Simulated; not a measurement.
# Bands by layer and vacuum level of monolayer VClO

Wanted: the bands by layer, the work function or ionisation potential, and valence spectra of monolayer VClO.

Method: DFT, PBEsol+U, plane-wave PAW, default files, scalar-relativistic.

## (1) Set-up

It takes space group Pmmn (No. 59, orthorhombic). Conventional cell: a = 3.300 Å, b = 3.780 Å, c = 7.910 Å, α = 90.00°, β = 90.00°, γ = 90.00°. Nearest to V lie 4 O at 1.97 to 2.08 Å and 2 Cl at 2.36 Å. Nearest to Cl lie 2 V at 2.36 Å. O has 4 V at 1.97 to 2.08 Å nearest. Farther neighbours and most contacts between anions are not listed.

## (2) The crystal that the slab is cut from

The crystal itself, as given and without relaxation, is the reference for what the surface changes.

Input file input.yaml:

```yaml
crystal:
  lattice:
    - [3.3, 0.0, 0.0]
    - [0.0, 3.78, 0.0]
    - [0.0, 0.0, 7.91]
  atoms:
    - { symbol: V, position: [0.5, 0.0, 0.8852], spin: 2.0 }
    - { symbol: V, position: [0.0, 0.5, 0.1148], spin: 2.0 }
    - { symbol: Cl, position: [0.0, 0.0, 0.6721] }
    - { symbol: Cl, position: [0.5, 0.5, 0.3279] }
    - { symbol: O, position: [0.0, 0.0, 0.0458] }
    - { symbol: O, position: [0.5, 0.5, 0.9542] }
magnetization:
  spin_polarized: true
kpoints:
  mp_grid: { grid: [8, 6, 4] }
scf:
  occupations: { method: fermi_dirac, width: 0.02 }
  n_extra_bands: 4
hamiltonian:
  xc: pbesol
  pseudopotentials: { kind: paw }
  hubbard: [{ species: V, l: d, u_eff: 3.25 }]
output:
  forces: true
  stress: true
```

Started as:

```bash
> dft run input.yaml --threads 4 --pin off --max-ram 12288MiB --backend cpu --events-out ev --progress --plain --runs-dir out
```

Numbers of over 12 decimals in the logs are rounded to 6 here.

The program printed:

```text
Warning: the band count 30 (scf.n_extra_bands) hosts the net moment |M| = 4.0000 μB (N_el = 52) but caps the reachable moment at 2·n_bands − N_el = 8.0000 μB, below the 34 bands that the automatic rule leaves for it — a moment growing past the seed, or the majority channel's smearing tail, pins there with fewer empty majority states than that count leaves; raise or omit scf.n_extra_bands unless the cap is intended
V: projections on atomic orbitals take those of the free atom [Ne] 3s2 3p6 3d3 4s2, of charge +0.00 (hamiltonian.pseudopotentials.projection_atoms); the dataset's partial waves leave at most 5.8e-7 of an orbital's norm unspanned inside its sphere
Cl: projections on atomic orbitals take those of the free atom [Ne] 3s2 3p5, of charge +0.00 (hamiltonian.pseudopotentials.projection_atoms); the dataset's partial waves leave at most 2.1e-7 of an orbital's norm unspanned inside its sphere
O: projections on atomic orbitals take those of the free atom [He] 2s2 2p4, of charge +0.00 (hamiltonian.pseudopotentials.projection_atoms); the dataset's partial waves leave at most 1.9e-8 of an orbital's norm unspanned inside its sphere
scf.n_extra_bands = 4 over 26 filled bands (N_el = 52.0): the run solves 30 bands
Engine: dft, x86_64-unknown-linux-gnu
Pseudopotentials: kind: paw
Pseudopotential: V, paw, valence charge 13, recommended cutoff 420 eV (normal), V.paw
Pseudopotential: Cl, paw, valence charge 7, recommended cutoff 420 eV (normal), Cl.paw
Pseudopotential: O, paw, valence charge 6, recommended cutoff 420 eV (normal), O.paw
Functional definition: PBEsol
  exchange = pbesol_x
  correlation = pbesol_c
Crystal: 6 atoms, lattice volume = 98.669 Å³
Basis set: ecut = 420 eV, 1957 PW (Γ), exchange–correlation on 48×54×108 points (8 copies of the dense FFT grid, shifted against one another)
Bands: 30, of which v1, the nominal top of the filled ones, is band 26 counted from 1 (25 counted from 0)
Symmetry: 8 space group operations
Space group: Pmmn (ITA 59), of the structure as read, at distance tolerance 4.6e-5 Å
Magnetic group: BNS 59.405 (UNI 503), of the structure as read, at distance tolerance 4.6e-5 Å
k-points: 60 of 192
Non-local potential: V, projectors of the file, l = 0: 3, l = 1: 2, l = 2: 3, l = 3: 1
Non-local potential: Cl, projectors of the file, l = 0: 2, l = 1: 2, l = 2: 2
Non-local potential: O, projectors of the file, l = 0: 2, l = 1: 2, l = 2: 1
PAW form: soft (Blöchl's): semilocal exchange-correlation on the pseudo side does not see the compensation charge
PAW frozen core: V, regenerated for the run's functional, and the local potential with it (the file was generated under x = pbe(κ = 0.804, μ = 0.219515), c = pbe(β = 0.066725))
PAW frozen core: Cl, regenerated for the run's functional, and the local potential with it (the file was generated under x = pbe(κ = 0.804, μ = 0.219515), c = pbe(β = 0.066725))
PAW frozen core: O, regenerated for the run's functional, and the local potential with it (the file was generated under x = pbe(κ = 0.804, μ = 0.219515), c = pbe(β = 0.066725))
PAW one-centre angular grid: V, 590 points (default); XC on 64 Gauss nodes
PAW one-centre angular grid: Cl, 110 points (default); XC on 64 Gauss nodes
PAW one-centre angular grid: O, 110 points (default); XC on 64 Gauss nodes
Initial density: superposition of atomic densities (chi_scale 0.1, normalization cell, long waves kept (reshape's long-wave potential 0.52 eV rms))
Starting moments: Σ|m| = 4 μB on 2 of 6 sites
Initial wavefunctions: pseudopotential atomic-orbital guess
Functional: x = pbesol(κ = 0.804, μ = 0.123457), c = pbesol(β = 0.046)
SCF iter   1: F=—  HF=-9023.135858 eV  |F-HF|=—  |Δ(HF+E_count)|=         —  Δρ=1.59e-1 (↑1.59e-1 ↓7.48e-2)  dr2=1.49e2  dr2_m=1.88e0  M=4.119 μB ∫|m|=7.092 μB  β_m=1.00  ethr=3.10e-3  ⟨swp⟩=6.0  Hψ=13833  notcnv=0
preconditioner: auto → Kerker (q_TF=auto, 2.452 Å⁻¹)  [metal: Δε(μ)=0.009 eV  Ē_g=7.449 eV  σ=0.020 eV  W_gap=0.11  n_scr=22 (ndim 8)  ℏωp=22.4 eV  f_vac=0.068  D(μ)=1.92/eV (n_scr^D=10)]
spin=Collinear: Kerker preconditioning applied to the charge; magnetization (m = ρ↑ − ρ↓) channel mixes plain (no charge-response kernel on spin).
SCF iter   2: F=—  HF=-9015.145027 eV  |F-HF|=—  |Δ(HF+E_count)|=    7.99e0  Δρ=4.23e-2 (↑4.23e-2 ↓2.63e-2)  dr2=8.31e0  dr2_m=4.97e-1  M=4.000 μB ∫|m|=5.391 μB  β_m=0.30  ethr=3.10e-3  ⟨swp⟩=3.5  Hψ=8905  notcnv=0  defer=105
SCF iter   3: F=—  HF=-9015.070554 eV  |F-HF|=—  |Δ(HF+E_count)|=   7.45e-2  Δρ=2.96e-2 (↑2.96e-2 ↓1.91e-2)  dr2=5.22e0  dr2_m=2.78e-1  M=4.000 μB ∫|m|=5.306 μB  β_m=0.30  ethr=3.10e-3  ⟨swp⟩=2.8  Hψ=7158  notcnv=0  defer=105
SCF iter   4: F=—  HF=-9014.723970 eV  |F-HF|=—  |Δ(HF+E_count)|=   3.47e-1  Δρ=1.88e-2 (↑1.88e-2 ↓1.64e-2)  dr2=1.53e0  dr2_m=1.77e-1  M=4.000 μB ∫|m|=5.110 μB  β_m=0.30  ethr=3.10e-3  ⟨swp⟩=2.6  Hψ=6929  notcnv=0  defer=105
SCF iter   5: F=—  HF=-9014.667785 eV  |F-HF|=—  |Δ(HF+E_count)|=   5.62e-2  Δρ=1.95e-2 (↑1.95e-2 ↓1.39e-2)  dr2=4.44e-1  dr2_m=1.91e-1  M=4.000 μB ∫|m|=4.805 μB  β_m=0.30  ethr=2.94e-3  ⟨swp⟩=2.2  Hψ=6003  notcnv=0  defer=105
SCF iter   6: F=—  HF=-9014.840732 eV  |F-HF|=—  |Δ(HF+E_count)|=   1.73e-1  Δρ=1.61e-2 (↑1.61e-2 ↓1.20e-2)  dr2=1.83e-1  dr2_m=1.35e-1  M=4.000 μB ∫|m|=4.710 μB  β_m=0.30  ethr=8.54e-4  ⟨swp⟩=2.4  Hψ=5445  notcnv=0  defer=105
SCF iter   7: F=—  HF=-9015.053624 eV  |F-HF|=—  |Δ(HF+E_count)|=   2.13e-1  Δρ=1.14e-2 (↑9.70e-3 ↓1.14e-2)  dr2=4.71e-2  dr2_m=9.10e-2  M=4.000 μB ∫|m|=4.627 μB  β_m=0.30  ethr=3.51e-4  ⟨swp⟩=3.2  Hψ=7393  notcnv=0  defer=103
Mixer restart at iter 7: flushing history
spin-set hold released at iteration 7 (site moments contracting): the magnetisation degrees of freedom join the quasi-Newton model from the next iteration; the mixer history was flushed
SCF iter   8: F=—  HF=-9015.239360 eV  |F-HF|=—  |Δ(HF+E_count)|=   1.86e-1  Δρ=9.89e-3 (↑9.89e-3 ↓8.20e-3)  dr2=1.70e-2  dr2_m=6.99e-2  M=4.000 μB ∫|m|=4.516 μB  β_m=0.65  ethr=9.05e-5  ⟨swp⟩=2.4  Hψ=5222  notcnv=0  defer=100
SCF iter   9: F=—  HF=-9015.547631 eV  |F-HF|=—  |Δ(HF+E_count)|=   3.08e-1  Δρ=4.42e-3 (↑2.61e-3 ↓4.42e-3)  dr2=2.41e-2  dr2_m=3.73e-3  M=4.000 μB ∫|m|=4.287 μB  β_m=0.64  ethr=3.27e-5  ⟨swp⟩=4.1  Hψ=8468  notcnv=0  defer=101
[...]
Mixer restart at iter 18: flushing history
SCF iter  19: F=-9015.553599 eV  HF=-9015.553599 eV  |F-HF|=1.60e-8  |Δ(HF+E_count)|=   4.61e-9  Δρ=1.90e-6 (↑1.90e-6 ↓1.26e-6)  dr2=1.69e-8  dr2_m=1.24e-10  M=4.000 μB ∫|m|=4.194 μB  ethr=6.43e-12  ⟨swp⟩=1.1  Hψ=10904  notcnv=0
SCF 1 converged in 19 iterations: F = -9015.553599 eV  dr2 = 1.69e-8
  greatest PAW one-centre occupation: 1.000 electrons in one spin orbital (limit 2), on the V atom at site 1 (counted from 0), in its partial waves of l = 0
Symmetry: 4 space group operations
k-points: 72 of 192
Initial density: read from a saved state, or passed on in memory by an earlier SCF of this step, an earlier step, the calling program or the single point that the run made first
Starting moments: Σ|m| = 4 μB on 2 of 6 sites; this step starts from the density that it was given
Initial wavefunctions: those read from a saved state, or passed on in memory by an earlier step or the calling program
iter 1 solved again at ethr=3.24e-11 eV; its pass at ethr=1.92e-6 eV (dr2=1.69e-8 eV) is discarded
SCF iter   1: F=—  HF=-9015.553599 eV  |F-HF|=—  |Δ(HF+E_count)|=         —  Δρ=1.89e-6 (↑1.89e-6 ↓1.26e-6)  dr2=1.69e-8  dr2_m=1.22e-10  M=4.000 μB ∫|m|=4.194 μB  ethr=3.24e-11  ⟨swp⟩=1.0  Hψ=24910  notcnv=0
preconditioner: auto → Resta (q_TF=auto, 2.452 Å⁻¹)  ε∞=6.7  [insulator: Δε(μ)=1.442 eV  Ē_g=9.361 eV  σ=0.020 eV  W_gap=1.00  n_scr=22 (ndim 8)  ℏωp=22.4 eV  f_vac=0.111  D(μ)=0.00/eV (n_scr^D=0)  ε∞_Penn≈6.7]
spin=Collinear: Resta preconditioning applied to the charge; magnetization (m = ρ↑ − ρ↓) channel mixes plain (no charge-response kernel on spin).
SCF iter   2: F=—  HF=-9015.553599 eV  |F-HF|=—  |Δ(HF+E_count)|=   1.73e-8  Δρ=7.47e-6 (↑7.47e-6 ↓6.91e-6)  dr2=1.15e-7  dr2_m=5.17e-9  M=4.000 μB ∫|m|=4.194 μB  ethr=1.92e-6  ⟨swp⟩=1.0  Hψ=19002  notcnv=0
SCF iter   3: F=-9015.553599 eV  HF=-9015.553599 eV  |F-HF|=3.97e-9  |Δ(HF+E_count)|=   1.61e-8  Δρ=1.39e-6 (↑1.39e-6 ↓9.24e-7)  dr2=6.56e-9  dr2_m=4.78e-10  M=4.000 μB ∫|m|=4.194 μB  ethr=1.92e-10  ⟨swp⟩=1.0  Hψ=9303  notcnv=0
an SCF along what the orbitals of the run's state read of its open shells (or to have them read: on a GPU, or by another smearing), with 4 of the crystal's symmetry operations given up (72 k-points in place of 60), reached no lower state that the run goes on to. This is no proof of a minimum
k-points: 60 of 192 (time reversal used)
iter 1 solved again at ethr=3.24e-11 eV; its pass at ethr=1.92e-6 eV (dr2=1.69e-8 eV) is discarded
SCF iter   1: F=—  HF=-9015.553599 eV  |F-HF|=—  |Δ(HF+E_count)|=         —  Δρ=1.89e-6 (↑1.89e-6 ↓1.26e-6)  dr2=1.69e-8  dr2_m=1.22e-10  M=4.000 μB ∫|m|=4.194 μB  ethr=3.24e-11  ⟨swp⟩=1.0  Hψ=20725  notcnv=0
spin=Collinear: Resta preconditioning applied to the charge; magnetization (m = ρ↑ − ρ↓) channel mixes plain (no charge-response kernel on spin).
SCF iter   2: F=—  HF=-9015.553599 eV  |F-HF|=—  |Δ(HF+E_count)|=   2.99e-8  Δρ=7.37e-6 (↑7.37e-6 ↓5.69e-6)  dr2=1.10e-7  dr2_m=2.19e-9  M=4.000 μB ∫|m|=4.194 μB  ethr=1.92e-6  ⟨swp⟩=1.0  Hψ=15831  notcnv=0
SCF iter   3: F=-9015.553599 eV  HF=-9015.553599 eV  |F-HF|=1.03e-8  |Δ(HF+E_count)|=   2.94e-9  Δρ=1.34e-6 (↑1.34e-6 ↓1.13e-6)  dr2=1.33e-8  dr2_m=4.35e-10  M=4.000 μB ∫|m|=4.194 μB  ethr=1.92e-10  ⟨swp⟩=1.0  Hψ=9769  notcnv=0
an SCF along what the orbitals of the run's state read of its open shells (or to have them read: on a GPU, or by another smearing), with 4 of the crystal's symmetry operations given up, reached no lower state that the run goes on to. This is no proof of a minimum
SCF converged after 19 iterations
an eigenvalue changed by more than its tolerance at an iteration that met the thresholds in force, so the SCF went on 2 times, its first undamped step at iteration 18: the last check found none over its tolerance
Magnetization: 4.0000 μB (28.0000 up, 24.0000 down)
Absolute magnetization: 4.1934 μB (∫|ρ↑−ρ↓|, with the PAW one-centre terms)
Spin contamination: 0.0265 ħ² per cell (⟨S²⟩ above its minimum at these occupations)
Per-site moments (μB) at R_I (Å): [(1.531550, 0.811482), (1.531550, 0.811482), (-0.012081, 0.972995), (-0.012081, 0.972995), (-0.016715, 0.811482), (-0.016715, 0.811482)]
Free energy (F): -9015.553599 eV
Harris-Foulkes:  -9015.553599 eV  (|F-HF|=1.60e-8)
Internal energy: -9015.553599 eV  (E = F + TS)
E sigma→0 (E₀):  -9015.553599 eV
Fermi energy:    7.084831 eV
--- Per-component energies (eV) ---
  E_band       = -599.150928
  E_kinetic    = 1339.414686
  E_local      = -6483.992653  (includes V_loc(G=0)·N_el)
  E_nonlocal   = 68.398272
  E_hartree    = 2847.861432
  E_xc         = -614.136454
  E_vxc        = -756.103538  (∫ρ·V_xc dr)
  E_hubbard    = 3.516497  (on-site DFT+U / exact-exchange correction)
  E_vhub       = -3.744552  (the Hubbard potential's part of the band-sum identity)
  E_paw        = -3761.279534  (= ΣΔE_a)
  E_vpaw       = -458.861791  (= ΣTr[D̂ρ^β])
  E_aug_tail   = 0.005707  (compensation charges beyond the density's cutoff)
  E_ewald      = -2415.868349
  E_core_change = 0.526798  (= ΣΔE_core)
  E_smearing   = -0.000000  (= −TS)
  E_closure    = -0.000000  (closes the sum)
  Σ components = -9015.553599   (vs F -9015.553599, Δ=0.00e0)
--- Forces (eV/Å), atoms counted from 1 ---
  atom   1  V      0.00000000     0.00000000     0.00352129
  atom   2  V      0.00000000     0.00000000    -0.00352129
  atom   3  Cl     0.00000000     0.00000000    -0.13829969
  atom   4  Cl     0.00000000     0.00000000     0.13829969
  atom   5  O      0.00000000     0.00000000    -0.04018168
  atom   6  O      0.00000000     0.00000000     0.04018168
  max |Σ_I F_I| component: 0.00e0 eV/Å
--- Stress (GPa, compression-positive) ---
        1.696406       0.000000       0.000000
        0.000000       0.660512       0.000000
        0.000000       0.000000       1.799029
  P = ⅓ Tr σ = 1.3853 GPa (13.853 kbar)
Occupation matrices written to <dir>
```

The job ended after 32 s (4 threads of Intel Xeon Platinum 8488C (Sapphire Rapids), shared host; peak memory 1.4 GiB; 1.9 min of CPU time).

This step gave:

| Item | Value |
| --- | --- |
| free energy | -9015.5536 eV |
| Fermi energy | 7.085 eV |
| gap by band count | 1.442 eV |
| magnetization | 4.000 μB |
| absolute magnetization | 4.193 μB |
| site moments | 1.532, 1.532, -0.01208, -0.01208, -0.01672, -0.01672 μB |
| symmetry operations | 8 |
| pressure | 1.385 GPa |

This run is spin-polarised, with a net moment of 4.00 μB a cell.

[end of part 1 of 4]

[Logs are printed without paths, hosts, clocks, repeated set-up lines and the standing remarks that a program may print on its own settings, such as how far it seeks lower states.]

[Hosts, paths, dates, database ids (printed as entryN), source tags and the programs' standing remarks are cut or masked in the printed files.]

[Maps of the electrostatic potential energy from the program leave out the sawtooth potential of an applied field or a dipole correction, so their vacuum need not be flat; work functions include it.]
